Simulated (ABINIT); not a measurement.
# Beyond one shot: SrAlSiH (P3m1)

How far does self-consistency move the gap of SrAlSiH (P3m1)?

Method: LDA and many-body steps on it, plane waves, in ABINIT 10.8.3.

## (1) Starting point

The structure is trigonal, space group P3m1 (No. 156). Conventional cell: a = 4.229 Å, b = 4.229 Å, c = 4.965 Å, α = 90.00°, β = 90.00°, γ = 120.00°. Sr has 3 H at 2.50 Å and 3 Si at 3.29 Å nearest. Al has 1 H at 1.75 Å and 3 Si at 2.49 Å nearest. Nearest to Si lie 3 Al at 2.49 Å and 3 Sr at 3.29 Å and 3 H at 3.30 Å. Nearest to H lie 1 Al at 1.75 Å and 3 Sr at 2.50 Å. Farther neighbours are not listed.

The cell and positions are those that the Materials Project relaxed with its own functionals (PBE, PBE+U or r2SCAN), kept fixed.

## (2) Empty states on the mesh, 3×3×2 mesh, 112 bands

This step: ABINIT 10.8.3; DFT, LDA, plane waves, norm-conserving pseudopotentials.

The sums over transitions need many empty states on a uniform mesh; this step solves for them.

Contents of run.abi:

```
acell 3*1.0 Angstrom
rprim 
  4.229390707967 0.000000000008 0.000000000000
  -2.114695353990 3.662759795625 0.000000000000
  0.000000000000 0.000000000000 4.964784000000
ntypat 4
znucl 38 13 14 1
natom 4
typat 1 2 3 4
xred 
  0.000000000000 0.000000000000 0.000185000000
  0.666666666667 0.333333333333 0.460426000000
  0.333333333333 0.666666666667 0.554735000000
  0.666666666667 0.333333333333 0.107654000000
pp_dirpath "pseudos"
pseudos "Sr.upf, Al.upf, Si.upf, H.upf"
ecut 31
ngkpt 3 3 2
nshiftk 1
shiftk 0 0 0
kptopt 1
chksymbreak 0
iscf -2
irdden 1
istwfk *1
nband 112
nbdbuf 10
tolwfr 1e-09
nstep 60
prtvol 0
indata_prefix "in"
outdata_prefix "out"
tmpdata_prefix "tmp"
```

Started as:

```console
> OMP_NUM_THREADS=1 mpirun -n 4 abinit run.abi > log
```

Numbers of over 12 decimals in the logs are rounded to 6 here.

The log of the run:

```text
.Version 10.8.3 of ABINIT. v10.8.2 released Aug 2026.

 Symmetries : space group P3 m 1 (#156); Bravais hP (primitive hexag.)
[... echo of the input left out ...]
== DATASET  1 ==================================================================
-   mpi_nproc: 4, omp_nthreads: 1 (-1 if OMP is not activated)

--- !DatasetInfo
iteration_state: {dtset: 1, }
dimensions: {natom: 4, nkpt: 6, mband: 112, nsppol: 1, nspinor: 1, nspden: 1, mpw: 4308, }
cutoff_energies: {ecut:  31.0, pawecutdg:  -1.0, }
[...]
2.16984    2.24070    2.24070    2.25574    2.27579    2.27579    2.30386    2.30386
   2.30505    2.33532    2.34209    2.34209    2.37198    2.37199    2.38764    2.38877
 prteigrs : prtvol=0 or 1, do not print more k-points.

== END DATASET(S) ==============================================================
================================================================================

 -outvars: echo values of variables after computation  --------
            nband         112
             nkpt           6
          spgroup         156
 [... the other variables as echoed above ...]

 Calculation completed.
```

Elapsed: 30 s, on 4 MPI ranks of Arm Neoverse V2, shared host; peak memory 0.33 GiB; 2 min of CPU time.

This step gave:

* gap: 0.8991 eV
* k of the valence top: 0, 0, 0.5
* k of the conduction bottom: 0.3333, 0, 0
* least direct gap: 1.724 eV
* k points computed: 6
* lowest point of the top converged band, above the valence top: 55.2625 eV

On this mesh the gap is 0.899 eV.

The density comes from a self-consistent run that is not shown.

## (3) Screening, 3×3×2 mesh, 102 bands, screening to 130.6 eV

The RPA dielectric matrix is built and inverted for each q.

This step: RPA screening on LDA, plane waves, norm-conserving pseudopotentials.

run.abi, as its differences from that of step 2:

```diff
@@ -22,10 +22,11 @@
 chksymbreak 0
-iscf -2
-irdden 1
 istwfk *1
-nband 112
-nbdbuf 10
-tolwfr 1e-09
-nstep 60
-prtvol 0
+occopt 1
+irdwfk 1
+optdriver 3
+nband 102
+ecuteps 4.8
+inclvkb 2
+awtr 1
+symchi 1
 indata_prefix "in"
```

The log of the run:

```text
.Version 10.8.3 of ABINIT. v10.8.2 released Aug 2026.

 Symmetries : space group P3 m 1 (#156); Bravais hP (primitive hexag.)
[... echo of the input left out ...]
== DATASET  1 ==================================================================
-   mpi_nproc: 4, omp_nthreads: 1 (-1 if OMP is not activated)

--- !DatasetInfo
iteration_state: {dtset: 1, }
dimensions: {natom: 4, nkpt: 6, mband: 102, nsppol: 1, nspinor: 1, nspden: 1, mpw: 4308, }
cutoff_energies: {ecut:  31.0, pawecutdg:  -1.0, }
electrons: {nelect:   1.80000000E+01, charge:   0.00000000E+00, occopt:   1.00000000E+00, tsmear:   1.00000000E-02, }

 SCREENING: Calculation of the susceptibility and dielectric matrices

 Based on a program developped by R.W. Godby, V. Olevano, G. Onida, and L. Reining.
 Incorporated in ABINIT by V. Olevano, G.-M. Rignanese, and M. Torrent.
.Using double precision arithmetic ; gwpc =  8

[... cell and pseudopotentials left out ...]
--------------------------------------------------------------------------------

 ==== K-mesh for the wavefunctions ====
 Number of points in the irreducible wedge :     6
[... list of points left out ...]
 Together with  6 symmetry operations and time-reversal symmetry
 yields    18 points in the full Brillouin Zone.

 ==== Q-mesh for the screening function ====
 Number of points in the irreducible wedge :     6
[... list of points left out ...]
 Together with  6 symmetry operations and time-reversal symmetry
 yields    18 points in the full Brillouin Zone.

 setmesh: FFT mesh size selected  =    25x   25x   36
          total number of points  =        22500

 vcoul_init : cutoff-mode = AUXILIARY_FUNCTION
 q-points for optical limit:   1
     1)      0.000010    0.000020    0.000030

- screening: taking advantage of time-reversal symmetry
- Maximum band index for partially occupied states nbvw = 9
- Remaining bands to be divided among processors   nbcw = 93
- Number of bands treated by each node ~23

 Number of electrons calculated from density =   18.0000; Expected =   18.0000
 average of density, n =  0.034681
 r_s =    1.9023
 omega_plasma =   17.9639 [eV]

 calculating chi0 at frequencies [eV] :
  1    0.000000E+00    0.000000E+00
  2    0.000000E+00    1.796388E+01

--------------------------------------------------------------------------------
  q-point number  1        q = ( 0.000000, 0.000000, 0.000000) [r.l.u.]
--------------------------------------------------------------------------------
[... chi0 elements left out ...]
 For q-point:  0.000010 0.000020 0.000030
  dielectric constant =  21.3726
  dielectric constant without local fields =  24.1735

  Average fulfillment of the sum rule on Im[epsilon] for q-point    1 :     81.76  [%]
[... wings left out ...]
  q-point number  2        q = ( 0.333333, 0.000000, 0.000000) [r.l.u.]
--------------------------------------------------------------------------------
[... chi0 elements left out ...]
  Average fulfillment of the sum rule on Im[epsilon] for q-point    2 :     87.14  [%]

 [... 4 further q-points ...]
```

The job ended after 11 s (4 MPI ranks; peak memory 0.66 GiB).

This step gave:

* ε∞ with local fields, on this mesh, along the program's q direction: 21.37
* the same without local fields: 24.17
* plasma frequency: 17.96 eV
* plane waves in the screening matrix: 237

Local fields lower ε∞ by 12 %. On a Γ-centred mesh this coarse the value itself is usually too large, while a short band sum pulls it down.

## (4) G0W0

The self-energy is evaluated for the states that the input lists, and the levels follow from it, in one-shot runs by the linearised quasiparticle equation.

This step: G0W0 on LDA, plane waves, norm-conserving pseudopotentials.

run.abi, as its differences from that of step 3:

```diff
@@ -25,8 +25,19 @@
 irdwfk 1
-optdriver 3
+optdriver 4
 nband 102
+gwcalctyp 0
+ecutsigx 31
+symsigma 1
+nkptgw 3
+kptgw 
+  0.0000000000 0.0000000000 0.5000000000
+  0.3333333333 0.0000000000 0.0000000000
+  0.0000000000 0.0000000000 0.0000000000
+bdgw 
+  7 11
+  8 11
+  8 12
 ecuteps 4.8
-inclvkb 2
-awtr 1
-symchi 1
+irdscr 1
+ppmodel 1
 indata_prefix "in"
```

The log of the run:

```text
.Version 10.8.3 of ABINIT. v10.8.2 released Aug 2026.

 Symmetries : space group P3 m 1 (#156); Bravais hP (primitive hexag.)
[... echo of the input left out ...]
== DATASET  1 ==================================================================
-   mpi_nproc: 4, omp_nthreads: 1 (-1 if OMP is not activated)

--- !DatasetInfo
iteration_state: {dtset: 1, }
dimensions: {natom: 4, nkpt: 6, mband: 102, nsppol: 1, nspinor: 1, nspden: 1, mpw: 4308, }
cutoff_energies: {ecut:  31.0, pawecutdg:  -1.0, }
electrons: {nelect:   1.80000000E+01, charge:   0.00000000E+00, occopt:   1.00000000E+00, tsmear:   1.00000000E-02, }

 SIGMA: Calculation of the GW corrections

 Based on a program developped by R.W. Godby, V. Olevano, G. Onida, and L. Reining.
 Incorporated in ABINIT by V. Olevano, G.-M. Rignanese, and M. Torrent.
.Using double precision arithmetic ; gwpc =  8

[... cell and pseudopotentials left out ...]
--------------------------------------------------------------------------------

 ==== K-mesh for the wavefunctions ====
 Number of points in the irreducible wedge :     6
[... list of points left out ...]
 Together with  6 symmetry operations and time-reversal symmetry
 yields    18 points in the full Brillouin Zone.

 ==== Q-mesh for screening function ====
 Number of points in the irreducible wedge :     6
[... list of points left out ...]
 Together with  6 symmetry operations and time-reversal symmetry
 yields    18 points in the full Brillouin Zone.

 vcoul_init : cutoff-mode = AUXILIARY_FUNCTION
 q-points for optical limit:   1
     1)      0.000010    0.000020    0.000030
 setmesh: FFT mesh size selected  =    36x   36x   48
          total number of points  =        62208

 Number of electrons calculated from density =   18.0000; Expected =   18.0000
 average of density, n =  0.034681
 r_s =    1.9023
 omega_plasma =   17.9639 [eV]

 === KS Band Gaps ===
  >>>> For spin  1
   Minimum direct gap =   1.7238 [eV], located at k-point      :   0.0000  0.0000  0.5000
   Fundamental gap    =   0.8989 [eV], Top of valence bands at :   0.0000  0.0000  0.5000
                                       Bottom of conduction at :   0.3333  0.0000  0.0000
 SIGMA fundamental parameters:
 PLASMON POLE MODEL  1
 number of plane-waves for SigmaX                 4265
 number of plane-waves for SigmaC and W            237
 number of plane-waves for wavefunctions          4265
 number of bands                                   102
 number of independent spin polarizations            1
 number of spinorial components                      1
 number of k-points in IBZ                           6
 number of q-points in IBZ                           6
 number of symmetry operations                       6
 number of k-points in BZ                           18
 number of q-points in BZ                           18
 number of frequencies for dSigma/dE                 9
 frequency step for dSigma/dE [eV]                0.25
 number of omega for Sigma on real axis              0
 max omega for Sigma on real axis  [eV]           0.00
 zcut for avoiding poles [eV]                     0.10

 EPSILON^-1 parameters (SCR file):
 dimension of the eps^-1 matrix on file            237
 dimension of the eps^-1 matrix used               237
 number of plane-waves for wavefunctions          4265
 number of bands                                   102
 number of q-points in IBZ                           6
 number of frequencies                               2
 number of real frequencies                          1
 number of imag frequencies                          1

 matrix elements of self-energy operator (all in [eV])

 Perturbative Calculation

--- !SelfEnergy_ee
iteration_state: {dtset: 1, }
kpoint     : [   0.000,    0.000,    0.500, ]
spin       : 1
KS_gap     :    1.724
QP_gap     :    2.450
Delta_QP_KS:    0.727
data: !SigmaeeData |
     Band     E0 <VxcDFT>   SigX SigC(E0)      Z dSigC/dE  Sig(E)    E-E0       E
        7   5.307 -10.362 -12.055   1.182   0.755  -0.325 -10.748  -0.386   4.922
        8   5.307 -10.362 -12.055   1.182   0.755  -0.325 -10.748  -0.386   4.922
        9   5.592 -10.313 -11.668   0.945   0.760  -0.316 -10.625  -0.312   5.280
       10   7.316  -9.701  -5.271  -3.893   0.772  -0.295  -9.286   0.415   7.730
       11   7.316  -9.701  -5.271  -3.893   0.772  -0.295  -9.286   0.415   7.730

--- !SelfEnergy_ee
iteration_state: {dtset: 1, }
kpoint     : [   0.333,    0.000,    0.000, ]
spin       : 1
KS_gap     :    1.837
QP_gap     :    2.294
Delta_QP_KS:    0.456
data: !SigmaeeData |
     Band     E0 <VxcDFT>   SigX SigC(E0)      Z dSigC/dE  Sig(E)    E-E0       E
        8   4.262 -10.088 -12.125   1.521   0.749  -0.336 -10.475  -0.387   3.875
[...]
--- !SelfEnergy_ee
iteration_state: {dtset: 1, }
kpoint     : [   0.000,    0.000,    0.000, ]
spin       : 1
KS_gap     :    2.108
QP_gap     :    2.601
Delta_QP_KS:    0.493
data: !SigmaeeData |
     Band     E0 <VxcDFT>   SigX SigC(E0)      Z dSigC/dE  Sig(E)    E-E0       E
[...]
10   7.032  -9.222  -5.044  -3.954   0.766  -0.306  -9.050   0.172   7.204
       11   8.508  -9.456  -4.949  -4.168   0.761  -0.314  -9.198   0.258   8.765
       12   8.508  -9.456  -4.949  -4.168   0.761  -0.314  -9.198   0.258   8.765

== END DATASET(S) ==============================================================
================================================================================

 -outvars: echo values of variables after computation  --------
           etotal      0.0000000000E+00
            nband         102
             nkpt           6
          spgroup         156
 [... the other variables as echoed above ...]

 Calculation completed.
```

Run time: 9.3 s. Hardware: 4 MPI ranks; peak memory 0.63 GiB; 37 s of CPU time.

This step gave:

| Quantity | Value |
| --- | --- |
| G0W0 gap on the points computed | 1.453 eV |
| starting gap on the mesh | 0.8991 eV |
| k of the valence top | 0, 0, 0.5 |
| k of the conduction bottom | 0.3333, 0, 0 |
| Z at the valence top | 0.76 |
| Z at the conduction bottom | 0.772 |
| least direct G0W0 gap on the computed points | 2.294 eV |

The gap on the mesh goes from 0.90 eV to 1.45 eV, a correction of +0.55 eV.

## (5) evGW0, cycle 1

This step: evGW0 on LDA, plane waves, norm-conserving pseudopotentials.

run.abi, as its differences from that of step 4:

```diff
@@ -27,14 +27,20 @@
 nband 102
-gwcalctyp 0
+gwcalctyp 10
 ecutsigx 31
 symsigma 1
-nkptgw 3
+nkptgw 6
 kptgw 
+  0.0000000000 0.0000000000 0.0000000000
+  0.3333333333 0.0000000000 0.0000000000
+  0.3333333333 0.3333333333 0.0000000000
   0.0000000000 0.0000000000 0.5000000000
-  0.3333333333 0.0000000000 0.0000000000
-  0.0000000000 0.0000000000 0.0000000000
+  0.3333333333 0.0000000000 0.5000000000
+  0.3333333333 0.3333333333 0.5000000000
 bdgw 
-  7 11
-  8 11
-  8 12
+  1 14
+  1 14
+  1 14
+  1 14
+  1 14
+  1 14
 ecuteps 4.8
```

The log of the run:

```text
.Version 10.8.3 of ABINIT. v10.8.2 released Aug 2026.

 Symmetries : space group P3 m 1 (#156); Bravais hP (primitive hexag.)
[... echo of the input left out ...]
== DATASET  1 ==================================================================
-   mpi_nproc: 4, omp_nthreads: 1 (-1 if OMP is not activated)

--- !DatasetInfo
iteration_state: {dtset: 1, }
dimensions: {natom: 4, nkpt: 6, mband: 102, nsppol: 1, nspinor: 1, nspden: 1, mpw: 4308, }
cutoff_energies: {ecut:  31.0, pawecutdg:  -1.0, }
electrons: {nelect:   1.80000000E+01, charge:   0.00000000E+00, occopt:   1.00000000E+00, tsmear:   1.00000000E-02, }

 SIGMA: Calculation of the GW corrections

 Based on a program developped by R.W. Godby, V. Olevano, G. Onida, and L. Reining.
 Incorporated in ABINIT by V. Olevano, G.-M. Rignanese, and M. Torrent.
.Using double precision arithmetic ; gwpc =  8

[... cell and pseudopotentials left out ...]
--------------------------------------------------------------------------------

 ==== K-mesh for the wavefunctions ====
 Number of points in the irreducible wedge :     6
[... list of points left out ...]
 Together with  6 symmetry operations and time-reversal symmetry
 yields    18 points in the full Brillouin Zone.

 ==== Q-mesh for screening function ====
 Number of points in the irreducible wedge :     6
[... list of points left out ...]
 Together with  6 symmetry operations and time-reversal symmetry
 yields    18 points in the full Brillouin Zone.

 vcoul_init : cutoff-mode = AUXILIARY_FUNCTION
 q-points for optical limit:   1
     1)      0.000010    0.000020    0.000030
 setmesh: FFT mesh size selected  =    36x   36x   48
          total number of points  =        62208

 Number of electrons calculated from density =   18.0000; Expected =   18.0000
[...]
data: !SigmaeeData |
     Band     E_DFT   <VxcDFT>   E(N-1)  <Hhartree>   SigX  SigC[E(N-1)]    Z     dSigC/dE  Sig[E(N)]  DeltaE  E(N)_pert E(N)_diago
[...]
--- !SelfEnergy_ee
iteration_state: {dtset: 1, }
kpoint     : [   0.333,    0.333,    0.500, ]
spin       : 1
KS_gap     :    3.160
QP_gap     :    3.880
Delta_QP_KS:    0.720
data: !SigmaeeData |
     Band     E_DFT   <VxcDFT>   E(N-1)  <Hhartree>   SigX  SigC[E(N-1)]    Z     dSigC/dE  Sig[E(N)]  DeltaE  E(N)_pert E(N)_diago
[...]
13    10.457    -9.813    10.457    20.270    -4.845    -4.707     0.742    -0.347    -9.619     0.194    10.650    11.148
       14    10.661   -11.184    10.661    21.845    -5.114    -4.833     0.772    -0.296   -10.230     0.954    11.615    11.897

 New Fermi energy :        2.202440E-01 Ha ,    5.993144E+00 eV
 New Exchange energy :    -6.036516E+00 Ha ,   -1.642620E+02 eV

 === QP Band Gaps ===
  >>>> For spin  1
   Minimum direct gap =   2.3857 [eV], located at k-point      :   0.3333  0.3333  0.0000
   Fundamental gap    =   1.6234 [eV], Top of valence bands at :   0.0000  0.0000  0.5000
                                       Bottom of conduction at :   0.3333  0.0000  0.0000

 writing QP data on file : out_QPS

 Convergence of QP corrections
 >>>>> For spin  1 <<<<<
.  kptgw no:  1; Maximum DeltaE = (  -1.157   0.002) for band index:  2
.  kptgw no:  2; Maximum DeltaE = (   1.306  -2.729) for band index:  1
.  kptgw no:  3; Maximum DeltaE = (   1.421  -0.743) for band index:  1
.  kptgw no:  4; Maximum DeltaE = (   1.168  -0.796) for band index:  1
.  kptgw no:  5; Maximum DeltaE = (   1.522  -2.545) for band index:  1
.  kptgw no:  6; Maximum DeltaE = (   1.730  -0.788) for band index:  1

== END DATASET(S) ==============================================================
================================================================================

 -outvars: echo values of variables after computation  --------
           etotal      0.0000000000E+00
            nband         102
             nkpt           6
          spgroup         156
 [... the other variables as echoed above ...]

 Calculation completed.
```

Elapsed: 46 s, on 4 MPI ranks; peak memory 0.91 GiB; 3.1 min of CPU time.

Numbers from this step:

| Property | Result |
| --- | --- |
| quasiparticle gap on the mesh | 1.624 eV |
| gap of the density functional on the mesh | 0.8991 eV |
| k of the valence top | 0, 0, 0.5 |
| k of the conduction bottom | 0.3333, 0, 0 |
| Z at the valence top | 0.76 |
| Z at the conduction bottom | 0.772 |
| least direct quasiparticle gap on the computed points | 2.385 eV |

Against G0W0 in ABINIT (3×3×2 mesh, 102 bands, screening to 130.6 eV, Godby-Needs plasmon pole), the gap moves by +0.171 eV. This first cycle still uses the starting levels; it takes the full correction, at all points of the mesh, and its linearised value is 1.453 eV.

## (6) evGW0, cycle 2

The corrected levels of the last cycle go back in.

run.abi, as its differences from that of step 5:

```diff
@@ -48,2 +48,3 @@
 ppmodel 1
+irdqps 1
 indata_prefix "in"
```

The log of the run:

```text
.Version 10.8.3 of ABINIT. v10.8.2 released Aug 2026.

 Symmetries : space group P3 m 1 (#156); Bravais hP (primitive hexag.)
[... echo of the input left out ...]
== DATASET  1 ==================================================================
-   mpi_nproc: 4, omp_nthreads: 1 (-1 if OMP is not activated)

--- !DatasetInfo
iteration_state: {dtset: 1, }
dimensions: {natom: 4, nkpt: 6, mband: 102, nsppol: 1, nspinor: 1, nspden: 1, mpw: 4308, }
cutoff_energies: {ecut:  31.0, pawecutdg:  -1.0, }
[...]
.  kptgw no:  4; Maximum DeltaE = (  15.296  -5.819) for band index:  1
.  kptgw no:  5; Maximum DeltaE = (  -1.990   1.062) for band index:  1
.  kptgw no:  6; Maximum DeltaE = (  -1.477   0.201) for band index:  1

== END DATASET(S) ==============================================================
================================================================================

 -outvars: echo values of variables after computation  --------
           etotal      0.0000000000E+00
            nband         102
             nkpt           6
          spgroup         156
 [... the other variables as echoed above ...]

 Calculation completed.
```

Run time: 46 s. Hardware: 4 MPI ranks; peak memory 0.91 GiB.

This step gave:

```yaml
quasiparticle_gap_on_the_mesh: 1.511 eV
gap_of_the_density_functional_on_the_mesh: 0.8991 eV
k_of_the_valence_top: 0, 0, 0.5
k_of_the_conduction_bottom: 0.3333, 0, 0
least_direct_quasiparticle_gap_on_the_computed_points: 2.287 eV
```

Against the cycle before, the gap moves by −0.113 eV.

(Part 1 of 3 ends here.)

[Paths, hosts, dates, memory and timing lines, banners, echoed tables and standing remarks are left out of the program output.]

[Logs are printed without paths, hosts, clocks, repeated set-up lines and the standing remarks that a program may print on its own settings, such as how far it seeks lower states.]

[Runs of the session that timed out or met a known fault of the program may be left out.]

[Hosts, paths, dates, database ids (printed as entryN), source tags and the programs' standing remarks are cut or masked in the printed files.]

[G0W0 gaps are taken among the corrected bands and points alone; a level outside them can change the order at an edge.]

[Where the unnamed code stands beside ABINIT at settings called matched, ABINIT's density can come from a denser mesh and the files from another edition; pairs whose starting gaps differed by over 0.03 eV were left out, so agreement reads better than it is.]
